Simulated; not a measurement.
# Cu2Se (Fm-3m): a soft mode frozen in, part 3 of 3

Aim: this structure of Cu2Se (Fm-3m) is to be tested for unstable modes, and one is followed downhill.

DFT PBEsol, scalar-relativistic, plane waves, PAW; PAW set soft_1.

So far. Step 5 (Energy along the mode, all amplitudes (two of the runs …): The lowest of the steps tried is at 0.22 Å, 13.5 meV/atom below the parent; the bottom of the well need not coincide with a step. Step 7 (The new phase in its own primitive cell): The largest force component left is 0.19 meV/Å and the pressure is 0.004 GPa, within the tolerances set. The cell now holds 15.42 Å³/atom. The relaxed cell has a, b, c = 4.154, 5.171, 4.307 Å (conventional setting).

## Step 8: Modes of the new phase, k-mesh 8×8×8

A relaxed structure may still be a saddle point, so its zone-centre modes are computed. No field response is asked, since the mesh shows no gap.

input.yaml reads:

```yaml
crystal:
  lattice:
    - [4.1544766304, 0.0, 0.0]
    - [0.0, 5.1710351387, 0.0]
    - [0.0, 0.0, 4.3068028694]
  atoms:
    - { symbol: Cu, position: [0.5, 0.7556046681, 0.8373797611] }
    - { symbol: Cu, position: [0.0, 0.2556046681, 0.1626202389] }
    - { symbol: Cu, position: [0.5, 0.2443953319, 0.8373797611] }
    - { symbol: Cu, position: [0.0, 0.7443953319, 0.1626202389] }
    - { symbol: Se, position: [0.5, 0.5, 0.3220852466] }
    - { symbol: Se, position: [0.0, 0.0, 0.6779147534] }
kpoints:
  mp_grid: { grid: [8, 8, 8] }
hamiltonian:
  xc: pbesol
  pseudopotentials: { kind: paw, paw: { folder: soft_1 }, xc_functional: pbe }
scf:
  occupations: { method: methfessel_paxton, width: 0.2 }
output:
  eigenvalues: true
phonons:
  method: dfpt
```

The run is started by

```console
> dft run input.yaml --threads 4 --pin off --max-ram 10240MiB --backend cpu --events-out ev --progress --plain --runs-dir out
```

Numbers of over 12 decimals in the logs are rounded to 6 here.

Log:

```text
zone centre: on kpoints.mp_grid the ground state, and the responses unless they are solved on pairs of k-points, stand on 170 of the mesh's 512 k-points, reduced under 2 symmetry operations, with k and −k counted as one. Each operation leaves every solved displacement unchanged or reverses it
[...]
Crystal: 6 atoms, lattice volume = 92.523 Å³
Basis set: ecut = 420 eV, 1787 PW (Γ), exchange–correlation on 60×72×60 points (8 copies of the dense FFT grid, shifted against one another)
Bands: 65, of which v1, the nominal top of the filled ones, is band 54 counted from 1 (53 counted from 0)
Symmetry: 8 space group operations
k-points: 170 of 512 (irreducible under 2 space group operations, time reversal used)
[...]
SCF iter   1: F=—  HF=-37204.518610 eV  |F-HF|=—  |Δ(HF+E_count)|=         —  Δρ=5.18e-2  dr2=3.11e0  ethr=3.10e-3  ⟨swp⟩=5.1  Hψ=34405  notcnv=0  defer=4
[...]
SCF iter  15: F=-37203.607229 eV  HF=-37203.607229 eV  |F-HF|=1.46e-11  |Δ(HF+E_count)|=  7.28e-12  S|Δr|=    0.00e0  Δρ=6.82e-8  dr2=3.46e-12  ethr=1.00e-12  ⟨swp⟩=10.6  Hψ=59599  notcnv=0
SCF 1 converged in 15 iterations: F = -37203.607229 eV  dr2 = 3.46e-12
[...]
DFPT response loops at Γ: preconditioner auto → Kerker (q_TF=auto, 2.800 Å⁻¹) (partly filled bands, converged f_vac=0.063); β = 1.00, the filter's whole step (`scf.mixing.beta` (0.50) is not read by the response loops under this deck's `scf.mixing.preconditioner`; to damp them name `kerker` or `kerker_dos`, under which they read `scf.mixing.beta`, and type it under 1.00, their step now; both keys bind the ground state too); Broyden in place of MSR1
SCF converged after 15 iterations
[...]
Free energy (F): -37203.607229 eV
[...]
Internal energy: -37203.608430 eV  (E = F + TS)
E sigma→0 (E₀):  -37203.607530 eV
Entropy (-TS):   0.001201 eV (0.200 meV/atom)
Fermi energy:    13.328215 eV
[...]
--- Band table (eV; the first three rows and the last of 170) ---
  k-point 0: bands = [... 50 lower, 11.8419, 11.8426, 12.6368, 13.3693, 13.4111, 13.7501, 15.0561, 16.6654, ... 7 higher]
  k-point 1: bands = [... 50 lower, 11.8242, 11.9381, 12.8507, 13.1463, 13.3186, 14.2889, 15.0525, 16.7987, ... 7 higher]
  k-point 2: bands = [... 50 lower, 11.4922, 11.7901, 12.6514, 13.1713, 13.9260, 14.7877, 15.6062, 16.6588, ... 7 higher]
  k-point 169: bands = [... 50 lower, 11.1370, 11.1370, 11.3388, 11.3388, 16.4347, 16.4347, 18.3703, 18.3703, ... 7 higher]
--- Phonons (Γ-DFPT): 6 representative perturbations + reference, on 170 of 512 k-points (Σ response iterations 23) ---
  k mesh reduced under 2 symmetry operations, with k and −k counted as one. Each operation leaves every solved displacement unchanged or reverses it
  ASR residual: 1.733e-4 → 0.000e0 eV/Å²; symmetrization residual: 1.051e-5 eV/Å²
  ASR residual per site (eV/Å²): 2.93e-5 2.93e-5 2.93e-5 2.93e-5 1.73e-4 1.73e-4
  Γ frequencies (cm⁻¹): 0.00 0.00 0.00 41.36 41.58 55.15 89.89 93.67 105.19 123.58 130.47 139.68 160.91 171.51 175.09 191.13 200.03 205.26
  non-analytic LO–TO correction: not included (Born effective charges unavailable; polar crystals: no LO–TO splitting at Γ)
```

The job ended after 4.8 min (4 threads of Arm Neoverse V1, shared host; peak memory 3 GiB).

This step gave:

| Quantity | Value |
| --- | --- |
| sum-rule residual before enforcement | 1.73e-4 eV/Å² |
| point group | mmm |
| highest optical mode at the zone centre (no LO-TO term) | 205.3 cm⁻¹ |
| lowest optical zone-centre mode | 41.36 cm⁻¹ |

Patterns of degenerate modes are one choice out of their space. The modes at Γ (shares of kinetic energy by element, %):

| mode | frequency (cm⁻¹) | symmetry | Cu % | Se % |
| --- | --- | --- | --- | --- |
| 1 | 0.0 | acoustic | 62 | 38 |
| 2 | 0.0 | acoustic | 62 | 38 |
| 3 | 0.0 | acoustic | 62 | 38 |
| 4 | 41.4 | B3g | 100 | 0 |
| 5 | 41.6 | B2u | 70 | 30 |
| 6 | 55.1 | Au | 100 | 0 |
| 7 | 89.9 | B3u | 38 | 62 |
| 8 | 93.7 | B2g | 33 | 67 |
| 9 | 105.2 | Ag | 78 | 22 |
| 10 | 123.6 | B2u | 68 | 32 |
| 11 | 130.5 | B1u | 58 | 42 |
| 12 | 139.7 | B3g | 100 | 0 |
| 13 | 160.9 | B3g | 0 | 100 |
| 14 | 171.5 | Ag | 89 | 11 |
| 15 | 175.1 | B1g | 100 | 0 |
| 16 | 191.1 | Ag | 33 | 67 |
| 17 | 200.0 | B1u | 80 | 20 |
| 18 | 205.3 | B2g | 67 | 33 |

Displacements in mode 4 (41.4 cm⁻¹), the largest set to 1:
```
Cu1  0.00 -1.00 -0.18
Cu2  0.00  1.00 -0.18
Cu3  0.00 -1.00  0.18
Cu4  0.00  1.00  0.18
Se5  0.00 -0.05  0.00
Se6  0.00  0.05  0.00
```

Displacements in mode 10 (123.6 cm⁻¹), the largest set to 1:
```
Cu1  0.00 -0.62  0.98
Cu2  0.00 -0.62 -0.98
Cu3  0.00 -0.62 -0.98
Cu4  0.00 -0.62  0.98
Se5  0.00  1.00  0.00
Se6  0.00  1.00  0.00
```

Before it was imposed, the acoustic sum rule was missed by 1.7e-4 eV/Å². Small misses are needed for a sound result but don't prove that mesh and cutoff are converged. The lowest optical mode is real, 41.4 cm⁻¹.

## Step 9: Outcome

| Property | Result |
| --- | --- |
| unstable mode of the parent | q = (0, -0.5, -0.5), 64i cm⁻¹ |
| depth at the lowest point sampled | 13.5 meV/atom |
| largest atomic shift at that point | 0.22 Å |
| space group reached (within 0.01 Å) | Pmmn |
| energy gained over the parent (first relaxation, on the mesh of the frozen mode) | 42.8 meV/atom |
| volume per atom, phase reached | 15.4 Å³ |
| lowest optical zone-centre mode, phase reached | 41.4 cm⁻¹ |
| highest optical mode at the zone centre (no LO-TO term), phase reached | 205 cm⁻¹ |

**Reading.** Along this mode the structure falls into Pmmn, 42.8 meV/atom below the parent. At the parent's cell the well is 13.54 meV/atom deep on the steps tried, with its lowest point at a shift of 0.22 Å. Relaxing atoms and cell changes the gain by +29.28 meV/atom against the lowest step (energies at zero smearing). Most of the total comes from this relaxation. The new phase has no imaginary mode at the zone centre of its cell; other wavevectors were not checked. Of the 3 patterns followed to their end from this parent, this one reaches the lowest energy. Each path keeps the symmetry of its pattern, so a lower phase may lie along a pattern not tried. With no gap, or one that is small against the smearing, the frequencies hang on the k mesh and the smearing, most of all near Kohn anomalies. The PAW files were made for PBE and serve the other functionals too.

[Logs are printed without paths, hosts, clocks, repeated set-up lines and the standing remarks that a program may print on its own settings, such as how far it seeks lower states.]

[Hosts, paths, dates, database ids (printed as entryN), source tags and the programs' standing remarks are cut or masked in the printed files.]
